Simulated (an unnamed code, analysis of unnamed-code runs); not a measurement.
# Reproducing a measured hyperfine coupling: F+ centre in corundum, part 2 of 2

Subject: F+ centre in corundum. Wanted: its hyperfine coupling, in one set-up (PBE, 80-site cell, measured lattice, 420 eV, k: the single point 1/4 1/4 1/4 then 2x2x2 shifted 0.5 0.5 0.5). The model is a cell of 80 host atoms with 1 O taken out. The isotropic coupling follows from the spin density at the nucleus, the nuclear g-factor and the total spin. The measured lattice removes the functional's error in the volume.

unnamed code; PBE, 80-site cell, measured lattice, 420 eV, k: the single point 1/4 1/4 1/4 then 2x2x2 shifted 0.5 0.5 0.5.

So far: Set-up; Relaxation, charge +1.

### Step 2. Relaxation, charge +1 (continued)

Level of this step: plane-wave PAW DFT, PBE; relaxation of all atoms of a defect supercell (unnamed code).

Step by step:

```csv
step,energy less that of the first step (eV),largest force component (eV/Å)
1,0.0000,1.7892
2,-0.5575,0.7011
3,-0.6792,0.1389
4,-0.6891,0.0644
5,-0.6916,0.0023
```

The run keeps the 2 symmetry operations that it works with, so distortions that break them were not tested.

The atoms that moved most (Å):

```csv
atom,dx,dy,dz,length
Al71,0.080,-0.009,0.058,0.099
Al31,-0.032,-0.074,-0.058,0.099
Al23,-0.043,0.060,-0.064,0.098
Al24,-0.031,0.068,0.064,0.098
O8,0.057,-0.029,-0.008,0.064
O69,-0.003,-0.064,0.008,0.064
O35,0.034,0.001,-0.038,0.051
O27,-0.018,-0.030,0.038,0.051
```

The atoms nearest to the centre after the run:

```csv
atom,distance (Å)
Al31,1.953
Al71,1.953
Al23,2.070
Al24,2.070
O8,2.465
O69,2.465
O26,2.592
O65,2.592
```

Numbers from this step:

| Item | Value |
| --- | --- |
| free energy | -43995.1468 eV |
| total moment | 1 μB |
| integral of the absolute spin density | 1.038 μB |
| spin contamination | 0.002177 |

The relaxation ends 8.8 meV an atom lower, with a largest force component of 0.0023 eV/Å.

### Step 3. Contact spin densities

The relaxed structure is kept, and the final numbers are taken at the final level and k-points.

This step: plane-wave PAW DFT, PBE; single point of a defect supercell.

Input file point/input.yaml:

```yaml
crystal:
  lattice:
    - [4.76050004, 2.74847598, 8.6637334]
    - [-4.76050004, 2.74847598, 8.6637334]
    - [0.0, -5.49695196, 8.6637334]
  atoms:
    - { symbol: Al, position: [0.175092682, 0.177491681, 0.175213451] }
    - { symbol: Al, position: [0.073841737, 0.074576123, 0.072244059] }
[... 5 atom lines left out ...]
    - { symbol: O, position: [0.225631445, 0.020254731, 0.37820675] }
[... 6 atom lines left out ...]
    - { symbol: O, position: [0.278768568, 0.47431756, 0.624864777] }
[... 7 atom lines left out ...]
    - { symbol: Al, position: [0.32061211, 0.829731274, 0.314185201] }
    - { symbol: Al, position: [0.42938789, 0.935814799, 0.420268726] }
[... 1 atom line left out ...]
    - { symbol: O, position: [0.127727144, 0.777668123, 0.472367392] }
    - { symbol: O, position: [0.469528184, 0.626519181, 0.283292755] }
[... 3 atom lines left out ...]
    - { symbol: Al, position: [0.165969145, 0.672699419, 0.682751563] }
[... 3 atom lines left out ...]
    - { symbol: O, position: [0.280471816, 0.966707245, 0.623480819] }
[... 1 atom line left out ...]
    - { symbol: O, position: [0.471231432, 0.625135223, 0.77568244] }
[... 27 atom lines left out ...]
    - { symbol: O, position: [0.622272856, 0.777632608, 0.472331877] }
[... 3 atom lines left out ...]
    - { symbol: O, position: [0.524368555, 0.87179325, 0.229745269] }
[... 1 atom line left out ...]
    - { symbol: Al, position: [0.584030855, 0.567248437, 0.577300581] }
[... 7 atom lines left out ...]
    - { symbol: O, position: [0.528285844, 0.875182632, 0.720987275] }
total_charge: 1
basis:
  ecutwfc: 420
  xc_grid: 2
hamiltonian:
  xc: pbe
kpoints:
  mp_grid: { grid: [2, 2, 2], shift: [0.5, 0.5, 0.5] }
magnetization:
  spin_polarized: true
  initial_magnetization: 1
  spin_locking: { lock_magnetization: hard }
scf:
  occupations: { method: fermi_dirac, width: 0.01 }
  max_iter: 120
output:
  forces: true
  efg: {}
  eigenvalues: true
checkpoint:
  read: "../relax.run"
```

Command:

```sh
$ dft run input.yaml --threads 2 --pin off --max-ram 3768MiB --backend cpu --events-out ev --progress --plain --runs-dir out
```

Numbers of over 12 decimals in the logs are rounded to 6 here.

Output:

```text
[...]
Crystal: 79 atoms, lattice volume = 680.144 Å³
Basis set: ecut = 420 eV, 13277 PW (Γ), exchange–correlation on 144×144×144 points (8 copies of the dense FFT grid, shifted against one another)
Bands: 268, of which v1, the nominal top of the filled ones, is band 189 counted from 1 (188 counted from 0)
Symmetry: 2 space group operations
[...]
k-points: 3 of 8 (time reversal used)
[...]
Starting moments: Σ|m| = 1 μB on 79 of 79 sites; this step starts from the density that it was given
[...]
iter 1 solved again at ethr=3.04e-7 eV; its pass at ethr=3.10e-3 eV (dr2=1.15e-3 eV) is discarded
[...]
atom  27  O  V_zz =    -3.669992   η = 0.6307   by run symmetry: allowed
[...]
atom  31  Al V_zz =    +2.378167   η = 0.2537   by run symmetry: allowed
[...]
atom  35  O  V_zz =    -3.669992   η = 0.6307   by run symmetry: allowed
[...]
atom  65  O  V_zz =    -4.773070   η = 0.7065   by run symmetry: allowed
[...]
atom  69  O  V_zz =    -4.327394   η = 0.3434   by run symmetry: allowed
[...]
atom  71  Al V_zz =    +2.378167   η = 0.2537   by run symmetry: allowed
[...]
--- Band table (eV; the first three rows and the last of 6) ---
[...]
[... further k-points left out ...]
[key lines of the parts left out:]
SCF converged after 7 iterations
Magnetization: 1.0000 μB (189.0000 up, 188.0000 down)
Free energy (F): -43995.385944 eV
Fermi energy:    10.777073 (↑ 12.134832, ↓ 9.534437) eV
```

The job ended after 2.3 min (2 threads of Arm Neoverse V2, shared host; peak memory 2.4 GiB).

This step gave:

```yaml
free_energy: -43995.3859 eV
total_moment: 1 μB
integral_of_the_absolute_spin_density: 1.035 μB
spin_contamination: 0.002109
```

The atoms' spheres hold 0.28 of the 1 μB, none over 0.03 μB.

Contact couplings A = (2/3) μ0 ge μB gN μN ρs / (2S h), for each element's most abundant magnetic isotope:

```csv
atom,isotope,distance from the centre (Å),contact spin density (e/Å³),A (MHz)
Al31,27Al,1.95,0.877,151.6
Al71,27Al,1.95,0.877,151.6
Al23,27Al,2.07,0.187,32.2
Al24,27Al,2.07,0.187,32.2
O26,17O,2.59,0.270,-24.2
O65,17O,2.59,0.270,-24.2
O8,17O,2.46,0.243,-21.8
O69,17O,2.46,0.243,-21.8
O15,17O,2.70,0.151,-13.6
O37,17O,2.70,0.151,-13.6
```

### Step 4. What came out

- 27Al, the pair with the larger coupling: 151.6 MHz
- 27Al, the pair with the smaller coupling: 32.2 MHz
- integral of the absolute spin density: 1.03 μB
- time of the whole chain: 5 min on 2 threads

27Al, the pair with the larger coupling: computed 151.6 MHz, measured 147 MHz; 4.6 MHz (3 %) above the measurement. 27Al, the pair with the smaller coupling: computed 32.2 MHz, measured 29.8 MHz; 2.4 MHz (8 %) above the measurement. Only the isotropic (Fermi contact) part is computed, with core polarisation; no vibrational averaging.

[Logs are printed without paths, hosts, clocks, repeated set-up lines and the standing remarks that a program may print on its own settings, such as how far it seeks lower states.]

[Hosts, paths, dates, database ids (printed as entryN), source tags and the programs' standing remarks are cut or masked in the printed files.]

[For some hosts the program warned that the k-mesh of the response run may be too coarse for force constants and the static dielectric constant; such warnings are not shown here.]
